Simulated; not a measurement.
# ZnS (F-43m): modes against biaxial strain in the (001) plane

Wanted: the shifts of the zone-centre modes of ZnS (F-43m) with strain.

Method: DFT LDA, scalar-relativistic, plane waves, PAW; PAW set soft_1.

The database entry behind the starting cell differs from later determinations by our own check (about 0.1 % short), so it need not match the best structure at ambient conditions.

## (1) The starting structure

Symmetry: F-43m, No. 216, cubic system. Conventional cell: a = 5.404 Å, b = 5.404 Å, c = 5.404 Å, α = 90.00°, β = 90.00°, γ = 90.00°. Nearest to S lie 4 Zn at 2.34 Å. Nearest to Zn lie 4 S at 2.34 Å. Farther neighbours and most contacts between anions are not listed.

## (2) Relaxation

Harmonic phonons are second derivatives at a point where the forces vanish, and they are wanted at zero stress, so atoms and cell are relaxed first.

Input file input.yaml:

```yaml
crystal:
  lattice:
    - [0.0, 2.702, 2.702]
    - [2.702, 0.0, 2.702]
    - [2.702, 2.702, 0.0]
  atoms:
    - { symbol: S, position: [0.0, 0.0, 0.0] }
    - { symbol: Zn, position: [0.75, 0.75, 0.75] }
kpoints:
  mp_grid: { grid: [10, 10, 10] }
hamiltonian:
  xc: lda
  pseudopotentials: { kind: paw, paw: { folder: soft_1 }, xc_functional: pbe }
scf:
  occupations: { method: gaussian, width: 0.02 }
output:
  forces: true
  stress: true
  eigenvalues: true
  write_density: true
  write_potential: true
  elf: true
  volumetric_format: npy
relax:
  adjacent_minimum: "off"
  f_tol: 0.005
  max_steps: 80
  cell: { stress_tol: 0.05 }
```

Launch:

```bash
$ dft run input.yaml --threads 4 --pin off --max-ram 10240MiB --backend cpu --events-out ev --progress --plain --runs-dir out
```

Numbers of over 12 decimals in the logs are rounded to 6 here.

The log of the run:

```text
Engine: dft, aarch64-unknown-linux-gnu
Pseudopotentials: kind: paw
Pseudopotential: S, paw, valence charge 6, recommended cutoff 420 eV (normal), soft_1/S.paw
Pseudopotential: Zn, paw, valence charge 12, recommended cutoff 420 eV (normal), soft_1/Zn.paw
Functional definition: SPW92
  exchange = slater_x
  correlation = pw_c
Crystal: 2 atoms, lattice volume = 39.454 Å³
Basis set: ecut = 420 eV, 749 PW (Γ)
Bands: 13, of which v1, the nominal top of the filled ones, is band 9 counted from 1 (8 counted from 0)
Symmetry: 24 space group operations
Space group: F-43m (ITA 216), of the structure as read, at distance tolerance 3.4e-5 Å
k-points: 47 of 1000 (time reversal used)
Non-local potential: S, projectors of the file, l = 0: 2, l = 1: 2, l = 2: 1
Non-local potential: Zn, projectors of the file, l = 0: 2, l = 1: 2, l = 2: 3, l = 3: 1
PAW form: soft (Blöchl's): semilocal exchange-correlation on the pseudo side does not see the compensation charge
PAW frozen core: S, regenerated for the run's functional, and the local potential with it (the file was generated under x = pbe(κ = 0.804, μ = 0.219515), c = pbe(β = 0.066725))
PAW frozen core: Zn, regenerated for the run's functional, and the local potential with it (the file was generated under x = pbe(κ = 0.804, μ = 0.219515), c = pbe(β = 0.066725))
PAW one-centre angular grid: S, 110 points (default); XC on 64 Gauss nodes
PAW one-centre angular grid: Zn, 590 points (default); XC on 64 Gauss nodes
Initial density: superposition of atomic densities (chi_scale 0.1, normalization cell, long waves kept (reshape's long-wave potential 0.00 eV rms))
Initial wavefunctions: pseudopotential atomic-orbital guess
Functional: x = slater, c = lda
SCF iter   1: F=—  HF=-4117.509465 eV  |F-HF|=—  |Δ(HF+E_count)|=         —  Δρ=3.81e-2  dr2=3.36e-1  ethr=3.10e-3  ⟨swp⟩=6.5  Hψ=4482  notcnv=0
preconditioner: auto → none  [insulator: Δε(μ)=2.092 eV  Ē_g=12.511 eV  σ=0.020 eV  W_gap=1.00  n_scr=14 (ndim 8)  ℏωp=25.1 eV  f_vac=0.000  D(μ)=0.00/eV (n_scr^D=0)  ε∞_Penn≈5.0]
SCF iter   2: F=—  HF=-4117.425619 eV  |F-HF|=—  |Δ(HF+E_count)|=   8.38e-2  Δρ=1.42e-2  dr2=4.22e-2  ethr=1.87e-3  ⟨swp⟩=2.0  Hψ=1551  notcnv=0
SCF iter   3: F=—  HF=-4117.412497 eV  |F-HF|=—  |Δ(HF+E_count)|=   1.31e-2  Δρ=9.45e-3  dr2=1.72e-2  ethr=2.34e-4  ⟨swp⟩=2.0  Hψ=1185  notcnv=0
SCF iter   4: F=—  HF=-4117.408094 eV  |F-HF|=—  |Δ(HF+E_count)|=   4.40e-3  Δρ=2.09e-3  dr2=1.20e-3  ethr=9.58e-5  ⟨swp⟩=2.0  Hψ=1542  notcnv=0
SCF iter   5: F=—  HF=-4117.407970 eV  |F-HF|=—  |Δ(HF+E_count)|=   1.24e-4  Δρ=6.15e-4  dr2=8.33e-5  ethr=6.67e-6  ⟨swp⟩=2.4  Hψ=1074  notcnv=0
SCF iter   6: F=—  HF=-4117.407989 eV  |F-HF|=—  |Δ(HF+E_count)|=   1.82e-5  Δρ=9.31e-5  dr2=1.46e-6  ethr=4.63e-7  ⟨swp⟩=2.3  Hψ=1016  notcnv=0
SCF iter   7: F=-4117.407988 eV  HF=-4117.407988 eV  |F-HF|=1.40e-8  |Δ(HF+E_count)|=   1.21e-7  Δρ=8.63e-6  dr2=2.01e-8  ethr=5.56e-10  ⟨swp⟩=9.0  Hψ=5242  notcnv=0
SCF 1 converged in 7 iterations: F = -4117.407988 eV  dr2 = 2.01e-8
  greatest PAW one-centre occupation: 0.984 electrons in one spin orbital (limit 2), on the Zn atom at site 1 (counted from 0), in its partial waves of l = 2
relax step   1: F+E_penalty+E_count = -4117.40798838 eV  Δ(F+E_penalty+E_count) = +0.000e0 eV  max|allowed force component| = 2.035e-16 eV/Å  Δτ_max = 0.0000 Å  P = -4.555 GPa  Ω = 39.454 Å³  (7 SCF iters, dr2 threshold 1.00e-7 eV, accepted)
Crystal: 2 atoms, lattice volume = 38.079 Å³
Basis set: ecut = 420 eV, 725 PW (Γ)
Initial density: handed on by an earlier stage of this run
Initial wavefunctions: those handed on with the density
iter 1 solved again at ethr=6.43e-6 eV; its pass at ethr=3.10e-3 eV (dr2=1.16e-3 eV) is discarded
SCF iter   1: F=—  HF=-4117.437456 eV  |F-HF|=—  |Δ(HF+E_count)|=         —  Δρ=1.64e-3  dr2=1.12e-3  ethr=6.43e-6  ⟨swp⟩=2.0  Hψ=5284  notcnv=0
preconditioner: auto → none  [insulator: Δε(μ)=2.018 eV  Ē_g=12.301 eV  σ=0.020 eV  W_gap=1.00  n_scr=14 (ndim 8)  ℏωp=25.5 eV  f_vac=0.010  D(μ)=0.00/eV (n_scr^D=0)  ε∞_Penn≈5.3]
SCF iter   2: F=—  HF=-4117.437125 eV  |F-HF|=—  |Δ(HF+E_count)|=   3.31e-4  Δρ=6.39e-4  dr2=1.67e-4  ethr=6.21e-6  ⟨swp⟩=2.7  Hψ=1170  notcnv=0
SCF iter   3: F=—  HF=-4117.437091 eV  |F-HF|=—  |Δ(HF+E_count)|=   3.44e-5  Δρ=4.96e-4  dr2=4.81e-5  ethr=9.30e-7  ⟨swp⟩=2.0  Hψ=987  notcnv=0
SCF iter   4: F=—  HF=-4117.437075 eV  |F-HF|=—  |Δ(HF+E_count)|=   1.59e-5  Δρ=8.23e-5  dr2=1.80e-6  ethr=2.67e-7  ⟨swp⟩=2.1  Hψ=917  notcnv=0
SCF iter   5: F=-4117.437075 eV  HF=-4117.437075 eV  |F-HF|=2.13e-8  |Δ(HF+E_count)|=   3.30e-7  Δρ=2.27e-5  dr2=8.19e-8  ethr=1.11e-9  ⟨swp⟩=7.8  Hψ=4495  notcnv=0
SCF 2 converged in 5 iterations: F = -4117.437075 eV  dr2 = 8.19e-8
  greatest PAW one-centre occupation: 0.983 electrons in one spin orbital (limit 2), on the Zn atom at site 1 (counted from 0), in its partial waves of l = 2
relax step   2: F+E_penalty+E_count = -4117.43707470 eV  Δ(F+E_penalty+E_count) = -2.909e-2 eV  max|allowed force component| = 6.939e-17 eV/Å  Δτ_max = 0.0000 Å  P = -2.026 GPa  Ω = 38.079 Å³  energy of the carried Pulay correction = +4.901e-4 eV  (5 SCF iters, dr2 threshold 2.00e-7 eV, accepted)
Crystal: 2 atoms, lattice volume = 37.045 Å³
iter 1 solved again at ethr=4.54e-6 eV; its pass at ethr=3.10e-3 eV (dr2=8.18e-4 eV) is discarded
SCF iter   1: F=—  HF=-4117.443652 eV  |F-HF|=—  |Δ(HF+E_count)|=         —  Δρ=1.40e-3  dr2=7.64e-4  ethr=4.54e-6  ⟨swp⟩=2.0  Hψ=5318  notcnv=0
preconditioner: auto → none  [insulator: Δε(μ)=2.139 eV  Ē_g=12.442 eV  σ=0.020 eV  W_gap=1.00  n_scr=14 (ndim 8)  ℏωp=25.9 eV  f_vac=0.009  D(μ)=0.00/eV (n_scr^D=0)  ε∞_Penn≈5.3]
SCF iter   2: F=—  HF=-4117.443431 eV  |F-HF|=—  |Δ(HF+E_count)|=   2.21e-4  Δρ=5.64e-4  dr2=1.19e-4  ethr=4.24e-6  ⟨swp⟩=2.5  Hψ=1145  notcnv=0
SCF iter   3: F=—  HF=-4117.443408 eV  |F-HF|=—  |Δ(HF+E_count)|=   2.39e-5  Δρ=4.11e-4  dr2=3.20e-5  ethr=6.60e-7  ⟨swp⟩=2.0  Hψ=987  notcnv=0
SCF iter   4: F=—  HF=-4117.443397 eV  |F-HF|=—  |Δ(HF+E_count)|=   1.03e-5  Δρ=7.12e-5  dr2=1.32e-6  ethr=1.78e-7  ⟨swp⟩=2.1  Hψ=905  notcnv=0
SCF iter   5: F=-4117.443397 eV  HF=-4117.443397 eV  |F-HF|=2.07e-8  |Δ(HF+E_count)|=   1.55e-7  Δρ=1.87e-5  dr2=5.33e-8  ethr=1.11e-9  ⟨swp⟩=11.2  Hψ=5292  notcnv=0
SCF 3 converged in 5 iterations: F = -4117.443397 eV  dr2 = 5.33e-8
relax step   3: F+E_penalty+E_count = -4117.44339709 eV  Δ(F+E_penalty+E_count) = -6.322e-3 eV  max|allowed force component| = 4.163e-17 eV/Å  Δτ_max = 0.0000 Å  P = +0.243 GPa  Ω = 37.045 Å³  energy of the carried Pulay correction = +8.705e-4 eV  (5 SCF iters, dr2 threshold 2.00e-7 eV, accepted)
[...]
relax step   4: F+E_penalty+E_count = -4117.44343482 eV  Δ(F+E_penalty+E_count) = -3.773e-5 eV  max|allowed force component| = 7.286e-17 eV/Å  Δτ_max = 0.0000 Å  P = -0.011 GPa  Ω = 37.153 Å³  energy of the carried Pulay correction = +8.302e-4 eV  (4 SCF iters, dr2 threshold 1.48e-7 eV, accepted)
Initial wavefunctions: pseudopotential atomic-orbital guess (no wavefunctions were taken with the density)
iter 1 solved again at ethr=2.32e-7 eV; its pass at ethr=3.10e-3 eV (dr2=4.18e-5 eV) is discarded
SCF iter   1: F=—  HF=-4117.442610 eV  |F-HF|=—  |Δ(HF+E_count)|=         —  Δρ=1.22e-4  dr2=1.54e-6  ethr=2.32e-7  ⟨swp⟩=3.3  Hψ=6448  notcnv=0
preconditioner: auto → none  [insulator: Δε(μ)=2.119 eV  Ē_g=12.431 eV  σ=0.020 eV  W_gap=1.00  n_scr=14 (ndim 8)  ℏωp=25.8 eV  f_vac=0.014  D(μ)=0.00/eV (n_scr^D=0)  ε∞_Penn≈5.3]
SCF iter   2: F=—  HF=-4117.442610 eV  |F-HF|=—  |Δ(HF+E_count)|=   3.06e-8  Δρ=1.25e-4  dr2=2.39e-6  ethr=8.56e-9  ⟨swp⟩=2.0  Hψ=991  notcnv=0
SCF iter   3: F=—  HF=-4117.442612 eV  |F-HF|=—  |Δ(HF+E_count)|=   1.09e-6  Δρ=1.07e-4  dr2=2.46e-6  ethr=8.56e-9  ⟨swp⟩=2.0  Hψ=987  notcnv=0
SCF iter   4: F=—  HF=-4117.442610 eV  |F-HF|=—  |Δ(HF+E_count)|=   1.21e-6  Δρ=3.82e-6  dr2=2.62e-9  ethr=8.56e-9  ⟨swp⟩=2.0  Hψ=987  notcnv=0
SCF iter   5: F=—  HF=-4117.442610 eV  |F-HF|=—  |Δ(HF+E_count)|=  3.34e-10  Δρ=1.26e-6  dr2=1.74e-10  ethr=1.46e-11  ⟨swp⟩=2.0  Hψ=1035  notcnv=0
SCF iter   6: F=-4117.442610 eV  HF=-4117.442610 eV  |F-HF|=1.82e-12  |Δ(HF+E_count)|=  3.64e-11  Δρ=1.28e-7  dr2=1.79e-12  ethr=1.00e-12  ⟨swp⟩=6.6  Hψ=2934  notcnv=0
SCF 5 converged in 6 iterations: F = -4117.442610 eV  dr2 = 1.79e-12
relax step   5: F+E_penalty+E_count = -4117.44261035 eV  Δ(F+E_penalty+E_count) = +8.245e-4 eV  max|allowed force component| = 7.170e-17 eV/Å  Δτ_max = 0.0000 Å  P = -0.013 GPa  Ω = 37.153 Å³  stress off target by 1.30e-2 GPa  SCF on the basis re-selected at this cell (its energy is not comparable with the rows above)  (6 SCF iters)
basis re-selected at this cell: Δ(F+E_penalty+E_count) = +8.245e-4 eV, ΔP = -0.002 GPa vs the last step (what re-selecting the basis moved, of the pressure what is left beyond the Pulay correction that the steps carried, after the strain that the cell walked since its last selection, with what the two solves' SCF thresholds leave and, on support functions, any second-order correction that the steps lacked; it is no m [...]
SCF converged after 6 iterations
Free energy (F): -4117.442610 eV
Harris-Foulkes:  -4117.442610 eV  (|F-HF|=1.82e-12)
Internal energy: -4117.442610 eV  (E = F + TS)
E sigma→0 (E₀):  -4117.442610 eV
Fermi energy:    7.356606 eV
--- Per-component energies (eV) ---
  E_band       = 8.485703
  E_kinetic    = 255.847976
  E_local      = -2233.151891  (includes V_loc(G=0)·N_el)
  E_nonlocal   = 857.446237
  E_hartree    = 848.201187
  E_xc         = -166.838497
  E_vxc        = -135.718069  (∫ρ·V_xc dr)
  E_paw        = -2401.925804  (= ΣΔE_a)
  E_vpaw       = -432.340693  (= ΣTr[D̂ρ^β])
  E_aug_tail   = -0.000258  (compensation charges beyond the density's cutoff)
  E_ewald      = -1278.731900
  E_core_change = 1.710341  (= ΣΔE_core)
  E_smearing   = -0.000000  (= −TS)
  E_closure    = -0.000000  (closes the sum)
  Σ components = -4117.442610   (vs F -4117.442610, Δ=0.00e0)
--- Forces (eV/Å), atoms counted from 1 ---
  atom   1  S     -0.00000000     0.00000000     0.00000000
  atom   2  Zn     0.00000000    -0.00000000    -0.00000000
  max |Σ_I F_I| component: 1.73e-17 eV/Å
--- Stress (GPa, compression-positive) ---
       -0.012998      -0.000000      -0.000000
       -0.000000      -0.012998       0.000000
       -0.000000       0.000000      -0.012998
  P = ⅓ Tr σ = -0.0130 GPa (-0.130 kbar)
--- Band table (eV; the first three rows and the last of 47) ---
  k-point 0: bands = [... 5 lower, 0.1076, 6.2970, 6.2970, 6.2970, 8.4160, 12.4662, 12.4662, 12.4662]
  k-point 1: bands = [... 5 lower, 0.1059, 5.4422, 6.1863, 6.1863, 9.0502, 12.3935, 12.6515, 12.6515]
  k-point 2: bands = [... 5 lower, 0.1056, 3.9831, 5.9201, 5.9201, 9.6608, 12.7101, 13.0161, 13.0161]
  k-point 46: bands = [... 5 lower, 0.5599, 1.3271, 3.2442, 3.3322, 11.3858, 12.0512, 14.5971, 14.6987]
--- Relaxed structure (4 steps of the walk, 4 accepted, 1 SCFs on fresh bases) ---
  F+E_penalty+E_count = -4117.44261035 eV   max|allowed force component| = 7.170e-17 eV/Å   (the final SCF, on the basis selected at the relaxed cell)
  cell:  # Å, volume = 37.1531 Å³
    - [0, 2.648429, 2.648429]
    - [2.648429, 0, 2.648429]
    - [2.648429, 2.648429, 0]
  atoms:
    - { symbol: S, position: [0, 0, 0] }
    - { symbol: Zn, position: [0.750000, 0.750000, 0.750000] }
```

Elapsed: 3.9 s, on 4 threads of Arm Neoverse V2, shared host; peak memory 0.34 GiB.

The steps of the relaxation:

```
step  energy less that of the first step (eV)  largest force component (eV/Å)  pressure (GPa)  volume (Å³)
   1                                   0.0000                          0.0000           -4.55        39.45
   2                                  -0.0291                          0.0000           -2.03        38.08
   3                                  -0.0354                          0.0000            0.24        37.04
   4                                  -0.0354                          0.0000           -0.01        37.15
  5*                                  -0.0346                          0.0000           -0.01        37.15
```

Relaxation steps marked * repeat the geometry before them on a plane-wave basis chosen anew for their cell, so energy and pressure can jump there.

The run keeps the 24 symmetry operations that it works with, so distortions that break them were not tested.

```
conventional cell, symmetrised  before  after  change
                         a (Å)   5.404  5.297  -2.0 %
                         b (Å)   5.404  5.297  -2.0 %
                         c (Å)   5.404  5.297  -2.0 %
              volume (Å³/atom)   19.73  18.58  -5.8 %
```

The relaxed structure:

```cif
data_structure
_symmetry_space_group_name_H-M 'P 1'
_symmetry_Int_Tables_number 1
_cell_length_a 3.7454
_cell_length_b 3.7454
_cell_length_c 3.7454
_cell_angle_alpha 60.000
_cell_angle_beta 60.000
_cell_angle_gamma 60.000
_cell_volume 37.15
loop_
_atom_site_label
_atom_site_type_symbol
_atom_site_fract_x
_atom_site_fract_y
_atom_site_fract_z
_atom_site_occupancy
S1 S 0.00000 0.00000 0.00000 1
Zn2 Zn 0.75000 0.75000 0.75000 1
```

Numbers from this step:

```
pressure          : -0.01300 GPa
gap on the k-mesh : 2.119 eV
volume per atom   : 18.58 Å³
```

ELF in the ac plane of a cell with a along [110], b along [-110] and c along [001] of the cube at fractional y = 0.000, with atoms of S and Zn within 0.2 Å of it. It is the smooth field of the valence electrons, not physical close to the nuclei.

Values, 8 rows by 16 columns, each cell a mean:
```
0.44 0.73 0.61 0.20 0.12 0.47 0.75 0.54 0.44 0.73 0.61 0.20 0.12 0.47 0.75 0.54
0.70 0.56 0.25 0.05 0.02 0.16 0.46 0.67 0.70 0.56 0.25 0.05 0.02 0.16 0.46 0.67
0.17 0.09 0.03 0.02 0.02 0.03 0.07 0.15 0.17 0.09 0.03 0.02 0.02 0.03 0.07 0.15
0.02 0.03 0.06 0.10 0.10 0.08 0.04 0.02 0.02 0.03 0.06 0.10 0.10 0.08 0.04 0.02
0.03 0.09 0.15 0.15 0.15 0.16 0.12 0.04 0.03 0.09 0.15 0.15 0.15 0.16 0.12 0.04
0.29 0.21 0.15 0.03 0.02 0.11 0.19 0.27 0.29 0.21 0.15 0.03 0.02 0.11 0.19 0.27
0.78 0.65 0.24 0.06 0.04 0.15 0.50 0.77 0.78 0.65 0.24 0.06 0.04 0.15 0.50 0.77
0.29 0.78 0.63 0.23 0.18 0.46 0.82 0.46 0.29 0.78 0.63 0.23 0.18 0.46 0.82 0.46
```
Columns run along a (7.5 Å), rows up along c (5.3 Å), edges of the conventional cell, whose origin can differ from the input's. Atoms in or near the plane, at fractional coordinates: S at (0.50, 0.00), S at (0.00, 0.00), Zn at (0.75, 0.25), Zn at (0.25, 0.25).

Valence density in the ac plane of a cell with a along [110], b along [-110] and c along [001] of the cube at fractional y = 0.000, with atoms of S and Zn within 0.2 Å of it. It is the smooth field of the valence electrons, not physical close to the nuclei.

Values in e/Å³, 8 rows by 16 columns, each cell a mean:
```
 1  1  0  0  0  0  1  1  1  1  0  0  0  0  1  1
 0  0  0  0  0  0  0  0  0  0  0  0  0  0  0  0
 0  0  0  0  0  0  0  0  0  0  0  0  0  0  0  0
 0  0  0  0  0  0  0  0  0  0  0  0  0  0  0  0
 0  0  0  0  1  0  0  0  0  0  0  0  1  0  0  0
 0  0  1 11 17  2  0  0  0  0  1 11 17  2  0  0
 1  1  1  6 10  1  1  1  1  1  1  6 10  1  1  1
 1  1  1  0  0  0  1  1  1  1  1  0  0  0  1  1
```
Columns run along a (7.5 Å), rows up along c (5.3 Å), edges of the conventional cell, whose origin can differ from the input's. Atoms in or near the plane, at fractional coordinates: S at (0.50, 0.00), S at (0.00, 0.00), Zn at (0.75, 0.25), Zn at (0.25, 0.25).

Electrostatic potential energy in the ac plane of a cell with a along [110], b along [-110] and c along [001] of the cube at fractional y = 0.000, with atoms of S and Zn within 0.2 Å of it. With pseudopotentials it is smooth inside the atoms' cores, unlike the true potential.

Ten even steps from '0' (-53 eV) to '9' (11 eV), each cell a mean:
```
337999996232489999842
468999998645799999974
899999999988999999998
999999999999999999999
999999999999999999999
999999999999999999999
999999999999999999999
999988899999999889999
999753589999986446899
998510158999972002799
998400048999961001799
788621268877874114887
247876787423687668863
426999996243489999833
```
Columns run along a (7.5 Å; values clipped at the 3rd and 97th percentile), rows up along c (5.3 Å), edges of the conventional cell, whose origin can differ from the input's. Atoms in or near the plane, at fractional coordinates: S at (0.50, 0.00), S at (0.00, 0.00), Zn at (0.75, 0.25), Zn at (0.25, 0.25).

In this step the volume went from 19.73 to 18.58 Å³/atom.

## (3) Tight relaxation

Phonons need small forces and stress, so the relaxation is finished with tight tolerances on 12×12×12 k points.

Input file input.yaml:

```yaml
crystal:
  lattice:
    - [0.0, 2.6484291589, 2.6484291589]
    - [2.6484291589, 0.0, 2.6484291589]
    - [2.6484291589, 2.6484291589, 0.0]
  atoms:
    - { symbol: S, position: [0.0, 0.0, 0.0] }
    - { symbol: Zn, position: [0.75, 0.75, 0.75] }
kpoints:
  mp_grid: { grid: [12, 12, 12] }
hamiltonian:
  xc: lda
  pseudopotentials: { kind: paw, paw: { folder: soft_1 }, xc_functional: pbe }
scf:
  occupations: { method: fixed }
output:
  forces: true
  stress: true
  eigenvalues: true
relax:
  adjacent_minimum: "off"
  f_tol: 0.001
  max_steps: 60
  cell: { stress_tol: 0.01 }
```

The log of the run:

```text
[...]
Crystal: 2 atoms, lattice volume = 37.153 Å³
Basis set: ecut = 420 eV, 725 PW (Γ)
Bands: 13, of which v1, the nominal top of the filled ones, is band 9 counted from 1 (8 counted from 0)
Symmetry: 24 space group operations
[...]
k-points: 72 of 1728 (time reversal used)
[...]
k-point 71: bands = [... 5 lower, 0.5833, 1.3201, 3.1883, 3.2863, 11.8024, 12.4468, 14.0808, 14.2587]
--- Relaxed structure (2 steps of the walk, 2 accepted, 1 SCFs on fresh bases) ---
[...]
cell:  # Å, volume = 37.1501 Å³
    - [0, 2.648358, 2.648358]
    - [2.648358, 0, 2.648358]
    - [2.648358, 2.648358, 0]
  atoms:
    - { symbol: S, position: [0, 0, 0] }
    - { symbol: Zn, position: [0.75, 0.75, 0.75] }
[key lines of the parts left out:]
SCF converged after 6 iterations
Free energy (F): -4117.442650 eV
Fermi energy:    6.298101 eV
P = ⅓ Tr σ = -0.0059 GPa (-0.059 kbar)
```

It took 3.2 s on 4 threads; peak memory 0.35 GiB; 12 s of CPU time.

Little changed from the start: no atom moved by 0.005 Å and no cell edge by 0.1 %.

Numbers from this step:

```yaml
pressure: -0.005863 GPa
```

The forces vanish by symmetry and the pressure is -0.006 GPa, within the tolerances set. The cell now holds 18.58 Å³/atom.

(Continued in part 2 of 3.)

[Logs are printed without paths, hosts, clocks, repeated set-up lines and the standing remarks that a program may print on its own settings, such as how far it seeks lower states.]

[Hosts, paths, dates, database ids (printed as entryN), source tags and the programs' standing remarks are cut or masked in the printed files.]
